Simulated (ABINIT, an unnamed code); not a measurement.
# Quasiparticle gap of RbH (Fm-3m) in ABINIT, part 3 of 3

Wanted: ground state, empty states, screening and self-energy for RbH (Fm-3m).

ABINIT 10.8.3.22 (patched build); LDA and many-body steps on it, plane waves. Known limits of the many-body steps: not at the basis limit; no spin-orbit coupling.

So far. Step 4 (Empty states on the mesh, 4×4×4 mesh, 141 bands): On this mesh the gap is 2.536 eV. Step 5 (Screening, 4×4×4 mesh, 129 bands, screening to 176.9 eV): Local fields lower ε∞ by 13 %.

The database entry behind the starting cell differs from later determinations by our own check (0.1 to 0.3 % short, probably kX units), so it need not match the best structure at ambient conditions.

### Step 6. Self-energy, 4×4×4 mesh, 129 bands, screening to 176.9 eV

The self-energy is evaluated for the states that the input lists, and the levels follow from it, in one-shot runs by the linearised quasiparticle equation.

This step: G0W0 on LDA, plane waves, norm-conserving pseudopotentials.

Input file run.abi:

```
acell 3*1.0 Angstrom
rprim 
  0.000000000000 3.018500000000 3.018500000000
  3.018500000000 0.000000000000 3.018500000000
  3.018500000000 3.018500000000 0.000000000000
ntypat 2
znucl 37 1
natom 2
typat 1 2
xred 
  0.000000000000 0.000000000000 0.000000000000
  0.500000000000 0.500000000000 0.500000000000
pp_dirpath "pseudos"
pseudos "Rb.upf, H.upf"
ecut 31
ngkpt 4 4 4
nshiftk 1
shiftk 0 0 0
kptopt 1
chksymbreak 0
istwfk *1
occopt 1
irdwfk 1
optdriver 4
nband 129
gwcalctyp 0
ecutsigx 31
symsigma 1
nkptgw 2
kptgw 
  0.5000000000 0.0000000000 0.0000000000
  0.0000000000 0.0000000000 0.0000000000
bdgw 
  3 8
  2 9
ecuteps 6.5
irdscr 1
ppmodel 1
indata_prefix "in"
outdata_prefix "out"
tmpdata_prefix "tmp"
```

Started as:

```bash
$ abinit run.abi > log
```

Numbers of over 12 decimals in the logs are rounded to 6 here.

The log of the run:

```text
.Version 10.8.3.22 of ABINIT. v10.8.2 released Aug 2026.

 Symmetries : space group Fm -3 m (#225); Bravais cF (face-center cubic)
[... echo of the input left out ...]
== DATASET  1 ==================================================================
-   mpi_nproc: 1, omp_nthreads: -1 (-1 if OMP is not activated)

--- !DatasetInfo
iteration_state: {dtset: 1, }
dimensions: {natom: 2, nkpt: 8, mband: 129, nsppol: 1, nspinor: 1, nspden: 1, mpw: 3119, }
cutoff_energies: {ecut:  31.0, pawecutdg:  -1.0, }
electrons: {nelect:   1.00000000E+01, charge:   0.00000000E+00, occopt:   1.00000000E+00, tsmear:   1.00000000E-02, }

 SIGMA: Calculation of the GW corrections

 Based on a program developped by R.W. Godby, V. Olevano, G. Onida, and L. Reining.
 Incorporated in ABINIT by V. Olevano, G.-M. Rignanese, and M. Torrent.
.Using double precision arithmetic ; gwpc =  8

[... cell and pseudopotentials left out ...]
--------------------------------------------------------------------------------

 ==== K-mesh for the wavefunctions ====
 Number of points in the irreducible wedge :     8
[... list of points left out ...]
 Together with 48 symmetry operations and time-reversal symmetry
 yields    64 points in the full Brillouin Zone.

 ==== Q-mesh for screening function ====
 Number of points in the irreducible wedge :     8
[... list of points left out ...]
 Together with 48 symmetry operations and time-reversal symmetry
 yields    64 points in the full Brillouin Zone.

 vcoul_init : cutoff-mode = AUXILIARY_FUNCTION
 q-points for optical limit:   1
     1)      0.000010    0.000020    0.000030
 setmesh: FFT mesh size selected  =    45x   45x   45
          total number of points  =        91125

 Number of electrons calculated from density =   10.0000; Expected =   10.0000
 average of density, n =  0.026940
 r_s =    2.0694
 omega_plasma =   15.8327 [eV]

 === KS Band Gaps ===
  >>>> For spin  1
   Minimum direct gap =   2.5356 [eV], located at k-point      :   0.5000  0.0000  0.0000
   Fundamental gap    =   2.5356 [eV], Top of valence bands at :   0.5000  0.0000  0.0000
                                       Bottom of conduction at :   0.5000  0.0000  0.0000
 SIGMA fundamental parameters:
 PLASMON POLE MODEL  1
 number of plane-waves for SigmaX                 3119
 number of plane-waves for SigmaC and W            283
 number of plane-waves for wavefunctions          3119
 number of bands                                   129
 number of independent spin polarizations            1
 number of spinorial components                      1
 number of k-points in IBZ                           8
 number of q-points in IBZ                           8
 number of symmetry operations                      48
 number of k-points in BZ                           64
 number of q-points in BZ                           64
 number of frequencies for dSigma/dE                 9
 frequency step for dSigma/dE [eV]                0.25
 number of omega for Sigma on real axis              0
 max omega for Sigma on real axis  [eV]           0.00
 zcut for avoiding poles [eV]                     0.10

 EPSILON^-1 parameters (SCR file):
 dimension of the eps^-1 matrix on file            283
 dimension of the eps^-1 matrix used               283
 number of plane-waves for wavefunctions          3119
 number of bands                                   129
 number of q-points in IBZ                           8
 number of frequencies                               2
 number of real frequencies                          1
 number of imag frequencies                          1

 matrix elements of self-energy operator (all in [eV])

 Perturbative Calculation

--- !SelfEnergy_ee
iteration_state: {dtset: 1, }
kpoint     : [   0.500,    0.000,    0.000, ]
spin       : 1
KS_gap     :    2.536
QP_gap     :    5.102
Delta_QP_KS:    2.567
data: !SigmaeeData |
     Band     E0 <VxcDFT>   SigX SigC(E0)      Z dSigC/dE  Sig(E)    E-E0       E
        3 -10.629 -15.147 -20.890   2.802   0.772  -0.295 -17.418  -2.270 -12.900
        4 -10.629 -15.147 -20.890   2.802   0.772  -0.295 -17.418  -2.270 -12.900
        5  -0.550 -10.050 -13.445   1.303   0.780  -0.282 -11.682  -1.631  -2.181
        6   1.985  -6.866  -2.799  -2.946   0.835  -0.197  -5.930   0.936   2.921
        7   5.472  -8.410  -3.519  -3.264   0.825  -0.212  -7.067   1.343   6.815
        8   5.472  -8.410  -3.519  -3.264   0.825  -0.212  -7.067   1.343   6.815

--- !SelfEnergy_ee
iteration_state: {dtset: 1, }
kpoint     : [   0.000,    0.000,    0.000, ]
spin       : 1
KS_gap     :    8.543
QP_gap     :   10.868
Delta_QP_KS:    2.325
data: !SigmaeeData |
     Band     E0 <VxcDFT>   SigX SigC(E0)      Z dSigC/dE  Sig(E)    E-E0       E
        2 -10.571 -15.220 -20.959   2.798   0.775  -0.291 -17.498  -2.278 -12.849
        3 -10.571 -15.220 -20.959   2.798   0.775  -0.291 -17.498  -2.278 -12.849
        4 -10.571 -15.220 -20.959   2.798   0.775  -0.291 -17.498  -2.278 -12.849
        5  -2.552  -8.347 -12.018   1.631   0.774  -0.292  -9.925  -1.578  -4.130
        6   5.991  -9.057  -4.545  -3.564   0.788  -0.269  -8.310   0.747   6.738
        7   6.044  -8.470  -3.307  -3.435   0.820  -0.219  -7.052   1.418   7.462
        8   6.044  -8.470  -3.307  -3.435   0.820  -0.219  -7.052   1.418   7.462
        9   6.044  -8.470  -3.307  -3.435   0.820  -0.219  -7.052   1.418   7.462

== END DATASET(S) ==============================================================
================================================================================

 -outvars: echo values of variables after computation  --------
           etotal      0.0000000000E+00
            nband         129
             nkpt           8
          spgroup         225
 [... the other variables as echoed above ...]

 Calculation completed.
```

This step gave:

```yaml
g0w0_gap_on_the_points_computed: 5.102 eV
starting_gap_on_the_mesh: 2.536 eV
k_of_the_valence_top: 0.5, 0, 0
k_of_the_conduction_bottom: 0.5, 0, 0
z_at_the_valence_top: 0.78
z_at_the_conduction_bottom: 0.835
least_direct_g0w0_gap_on_the_computed_points: 5.102 eV
```

The gap on the mesh goes from 2.54 eV to 5.10 eV, a correction of +2.57 eV.

Limits: finite bands, cutoff and mesh; no spin-orbit coupling. v1 is the top filled band, c1 the lowest empty one. The levels before and after the correction (eV, zero at the valence-band top of each column):

|  | conduction bottom | valence top |
| --- | --- | --- |
| Kohn-Sham | 2.54 | 0.00 |
| G0W0 | 5.10 | 0.00 |

|  | level | energy (eV) |
| --- | --- | --- |
| Kohn-Sham | (0.5 0 0) v3-v2 | -10.079 |
| Kohn-Sham | (0.5 0 0) v1 | 0.000 |
| Kohn-Sham | (0.5 0 0) c1 | 2.536 |
| Kohn-Sham | (0.5 0 0) c2-c3 | 6.023 |
| G0W0 | (0.5 0 0) v3-v2 | -10.719 |
| G0W0 | (0.5 0 0) v1 | 0.000 |
| G0W0 | (0.5 0 0) c1 | 5.102 |
| G0W0 | (0.5 0 0) c2-c3 | 8.996 |

### Step 8. Results

- LDA gap: 2.54 eV, direct
- G0W0 gap on the mesh: 5.10 eV
- GW settings: 4×4×4 mesh, 129 bands, screening to 176.9 eV, Godby-Needs plasmon pole
- known limits: not at the basis limit; no spin-orbit coupling

In words: G0W0 moves the gap on the mesh from 2.54 eV to 5.10 eV (+2.57 eV), with Z of 0.78 and 0.83 at the edges. Local fields lower the RPA ε∞ on this mesh from 3.32 to 2.90. Only 2 of the mesh's irreducible points were corrected, so a valley elsewhere could overtake. Bands and cutoff are finite, so the gap is not at the basis limit. The miss can reach some tenths of an eV and take either sign; the mesh is an error of its own. In the G0W0 run levels were corrected at 2 k points alone, so a gap called «on the mesh» is the least over those, and an edge elsewhere would be missed. The many-body steps are scalar-relativistic: spin-orbit coupling is not in them.

[Paths, hosts, dates, memory and timing lines, banners, echoed tables and standing remarks are left out of the program output.]

[Logs are printed without paths, hosts, clocks, repeated set-up lines and the standing remarks that a program may print on its own settings, such as how far it seeks lower states.]

[Runs of the session that timed out or met a known fault of the program may be left out.]

[Hosts, paths, dates, database ids (printed as entryN), source tags and the programs' standing remarks are cut or masked in the printed files.]

[G0W0 gaps are taken among the corrected bands and points alone; a level outside them can change the order at an edge.]

[Where the unnamed code stands beside ABINIT at settings called matched, ABINIT's density can come from a denser mesh and the files from another edition; pairs whose starting gaps differed by over 0.03 eV were left out, so agreement reads better than it is.]
